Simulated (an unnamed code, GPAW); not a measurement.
# Cost against accuracy in the optics of PtSe2 (model structure), part 2 of 2

Settings are changed, step by step, from a base run on PtSe2 (model structure). The cell was made here by substitution or stacking, whether or not such a phase is known. The cell is first relaxed with the unnamed code.

GPAW 26.7.0; DFT, PBE, plane-wave PAW (GPAW data sets), scalar-relativistic, RPA, optical limit.

So far. Step 5 (Dielectric function, RPA): The most distinct maxima of the absorbance of the free sheet, E ∥ x lie at 2.02, 2.82, 6.39 and 12.34 eV, the highest at 6.39 eV.  Step 6 (Broadening, 0.5 eV): The static polarisability goes from 7.24 to 6.94 Å and the strongest peak goes from 6.41 to 6.45 eV.

## 8. Another setting tried

In this try the input is made faulty on purpose, to show what that does.

df.py reads:

```python
from gpaw.response.df import DielectricFunction

df = DielectricFunction('full.gpw', frequencies={'type': 'nonlinear', 'domega0': 0.03, 'omega2': 8},
                        ecut=30,
                        eta=0.005,
                        nbands=52,
                        truncation='2D',
                        txt='df.txt')
for direction in ['x']:
    df.get_polarizability(xc='RPA', direction=direction, filename=f'df_{direction}.csv')
```

On the command line:

```bash
OMP_NUM_THREADS=1 python df.py
```

Numbers of over 12 decimals in the logs are rounded to 6 here.

The log of the run:

```text
Using integrator: PointIntegrator
NonLinearFrequencyDescriptor(from 0.000 to 73.623 eV, 511 points)
Nonperiodic BCs:  [False False  True]
Using integrator: PointIntegrator
NonLinearFrequencyDescriptor(from 0.000 to 73.623 eV, 511 points)
Nonperiodic BCs:  [False False  True]

Calculating chi0 body with:
    Ground state adapter containing:
    Number of spins: 1
    Number of kpoints: 324
    Number of irreducible kpoints: 37
    Number of completely occupied states: 14
    Number of partially occupied states: 14

    Linear response parametrization:
    q_c: [0.0, 0.0, 0.0]
    Number of frequency points: 511
    Planewave cutoff: 30.0
    Number of bands: 52
    Number of planewaves: 95
    Broadening (eta): 0.005

Integrating chi0 body.

Symmetries of q_c:
    Direct symmetries (Uq -> q): 6
    Indirect symmetries (TUq -> q): 6
In total 12 allowed symmetries.

37 groups of equivalent kpoints. 88.580247% reduction.

Integral kind: spectral function

Calculating chi0 optical extensions with:
    Ground state adapter containing:
    Number of spins: 1
    Number of kpoints: 324
    Number of irreducible kpoints: 37
    Number of completely occupied states: 14
    Number of partially occupied states: 14

    Linear response parametrization:
    Number of frequency points: 511
    Planewave cutoff: 30.0
    Number of bands: 52
    Number of planewaves: 95
    Broadening (eta): 0.005
Integrating chi0 head and wings.

Symmetries of q_c:
    Direct symmetries (Uq -> q): 6
    Indirect symmetries (TUq -> q): 6
In total 12 allowed symmetries.

37 groups of equivalent kpoints. 88.580247% reduction.

Integral kind: spectral function wings
```

The run finished. A setting was moved off its sound value on purpose, so it serves as a test and not as the result.

The fault put into the input: a broadening far under the mesh's level spacing.

The base run's input doesn't have this fault.

The static polarisability goes from 7.24 to 7.27 Å. The lines are 0.005 eV wide here and 0.15 eV there, which moves peaks by itself.

The absorbance of the free sheet has structure finer than the step of the table below, so its rows give means over 0.5 eV, whole bins alone (the curve runs from 0 to 15.0 eV). Peaks (eV: height): sound run 2.02: 12.0, 2.82: 11.3, 6.39: 15.6, 12.34: 9.28; this run 1.77: 23.7, 2.02: 23.3, 2.10: 20.2, 6.07: 19.0, 6.33: 20.3, 6.55: 21.8, 7.04: 18.4.

The runs together. The absorbance of the free sheet by photon energy; means over each step:

| photon energy (eV) | sound run (%) | this run (%) |
| --- | --- | --- |
| 0.5 | 0.0887 | 0.00302 |
| 1.0 | 0.630 | 0.0228 |
| 1.5 | 6.00 | 6.07 |
| 2.0 | 11.4 | 13.3 |
| 2.5 | 9.94 | 9.30 |
| 3.0 | 10.2 | 11.1 |
| 3.5 | 9.32 | 8.88 |
| 4.0 | 7.76 | 7.82 |
| 4.5 | 6.20 | 5.55 |
| 5.0 | 6.31 | 5.98 |
| 5.5 | 6.75 | 5.08 |
| 6.0 | 12.2 | 13.0 |
| 6.5 | 14.5 | 16.2 |
| 7.0 | 11.6 | 12.1 |
| 7.5 | 7.30 | 6.42 |
| 8.0 | 5.22 | 4.69 |
| 8.5 | 4.23 | 3.52 |
| 9.0 | 4.23 | 3.56 |
| 9.5 | 5.52 | 5.74 |
| 10.0 | 5.89 | 5.77 |
| 10.5 | 6.17 | 5.76 |
| 11.0 | 7.29 | 7.67 |
| 11.5 | 7.38 | 7.47 |
| 12.0 | 7.33 | 6.76 |
| 12.5 | 8.59 | 9.62 |
| 13.0 | 6.96 | 7.02 |
| 13.5 | 5.64 | 5.19 |
| 14.0 | 5.41 | 5.35 |
| 14.5 | 4.99 | 4.83 |

## 9. Scissors of 1 eV

The gap is opened by hand; the transitions move up and the static response falls.

Changes to df.py since step 8:

```diff
@@ -4,5 +4,6 @@
                         ecut=30,
-                        eta=0.005,
+                        eta=0.15,
                         nbands=52,
                         truncation='2D',
+                        eshift=1,
                         txt='df.txt')
```

On the command line:

```bash
OMP_NUM_THREADS=1 python df.py
```

The log of the run:

```text
Using integrator: PointIntegrator
NonLinearFrequencyDescriptor(from 0.000 to 73.623 eV, 511 points)
Nonperiodic BCs:  [False False  True]
Using integrator: PointIntegrator
NonLinearFrequencyDescriptor(from 0.000 to 73.623 eV, 511 points)
Nonperiodic BCs:  [False False  True]

Calculating chi0 body with:
    Ground state adapter containing:
    Number of spins: 1
    Number of kpoints: 324
    Number of irreducible kpoints: 37
    Number of completely occupied states: 14
    Number of partially occupied states: 14

    Linear response parametrization:
    q_c: [0.0, 0.0, 0.0]
[...]
Calculating chi0 optical extensions with:
    Ground state adapter containing:
    Number of spins: 1
    Number of kpoints: 324
    Number of irreducible kpoints: 37
    Number of completely occupied states: 14
    Number of partially occupied states: 14

    Linear response parametrization:
    Number of frequency points: 511
    Planewave cutoff: 30.0
    Number of bands: 52
    Number of planewaves: 95
    Broadening (eta): 0.15
Integrating chi0 head and wings.

Symmetries of q_c:
    Direct symmetries (Uq -> q): 6
    Indirect symmetries (TUq -> q): 6
In total 12 allowed symmetries.

37 groups of equivalent kpoints. 88.580247% reduction.

Integral kind: spectral function wings
```

Read-outs, printed or worked out from the files:

| Property | Result |
| --- | --- |
| static polarisability along x | 5.298 Å |
| strongest absorbance peak | 7.404 eV |
| peak absorbance | 17.64 % |

The absorbance of the free sheet has structure finer than the step of the table below, so its rows give means over 0.5 eV, whole bins alone (the curve runs from 0 to 15.0 eV). Peaks (eV: height): base run 2.02: 12.0, 2.82: 11.3, 6.39: 15.6, 12.34: 9.28; scissors of 1 eV 2.82: 17.4, 3.81: 14.9, 7.38: 17.6, 13.34: 9.99.

The runs together. Absorbance of the free sheet against photon energy; means over each step:

| photon energy (eV) | base run (%) | scissors of 1 eV (%) |
| --- | --- | --- |
| 0.5 | 0.0887 | 0.0234 |
| 1.0 | 0.630 | 0.106 |
| 1.5 | 6.00 | 0.340 |
| 2.0 | 11.4 | 1.30 |
| 2.5 | 9.94 | 9.42 |
| 3.0 | 10.2 | 16.3 |
| 3.5 | 9.32 | 13.5 |
| 4.0 | 7.76 | 13.3 |
| 4.5 | 6.20 | 11.8 |
| 5.0 | 6.31 | 9.64 |
| 5.5 | 6.75 | 7.56 |
| 6.0 | 12.2 | 7.55 |
| 6.5 | 14.5 | 7.96 |
| 7.0 | 11.6 | 14.0 |
| 7.5 | 7.30 | 16.5 |
| 8.0 | 5.22 | 13.1 |
| 8.5 | 4.23 | 8.26 |
| 9.0 | 4.23 | 5.88 |
| 9.5 | 5.52 | 4.75 |
| 10.0 | 5.89 | 4.72 |
| 10.5 | 6.17 | 6.11 |
| 11.0 | 7.29 | 6.49 |
| 11.5 | 7.38 | 6.76 |
| 12.0 | 7.33 | 7.95 |
| 12.5 | 8.59 | 8.03 |
| 13.0 | 6.96 | 7.93 |
| 13.5 | 5.64 | 9.27 |
| 14.0 | 5.41 | 7.51 |
| 14.5 | 4.99 | 6.08 |

The static polarisability goes from 7.24 to 5.30 Å and the strongest peak goes from 6.41 to 7.40 eV.

## 10. Result

Missteps, static runs and runs along another axis are left out of this table.

The series side by side:

| no. | run | static polarisability along x (Å) | strongest absorbance peak (eV) |
| --- | --- | --- | --- |
| 1 | dielectric function, RPA | 7.239 | 6.406 |
| 2 | broadening, 0.5 eV | 6.943 | 6.449 |
| 3 | scissors of 1 eV | 5.298 | 7.404 |

## 11. Summary of results

| Property | Result |
| --- | --- |
| static polarisability along x | 7.24 Å |
| strongest absorbance peak | 6.41 eV |
| peak absorbance | 15.6 % |

What this shows: The static polarisability, missteps apart, moves most in “scissors of 1 eV” (-27 %) and “broadening, 0.5 eV” (-4 %). In the base run the highest peak of the absorbance is 15.6 % of normally incident light, at 6.41 eV (E ∥ x, up to 15 eV). Across the runs of step 10 the static polarisability along x runs from 5.30 Å (scissors of 1 eV) to 7.24 Å (dielectric function, RPA). Excitons and phonon-assisted transitions are missing; PBE gaps are as a rule too small, which pulls the onset down and the polarisability up. Spin-orbit coupling is left out although heavy atoms are present. The sum runs over mesh points, so small or evenly spaced maxima can still be ripples of the mesh. GPAW gives the polarisability directly, with the Coulomb interaction cut off across the sheet. In this version of GPAW the matrix elements of the optical limit are incomplete, which can lower ε − 1 by up to a tenth where first-row anions or d states rule, and shift it by more in d metals.

[Machine, clock and banner lines and Python warnings are left out of the logs.]

[Logs are printed without paths, hosts, clocks, repeated set-up lines and the standing remarks that a program may print on its own settings, such as how far it seeks lower states.]

[Hosts, paths, dates, database ids (printed as entryN), source tags and the programs' standing remarks are cut or masked in the printed files.]
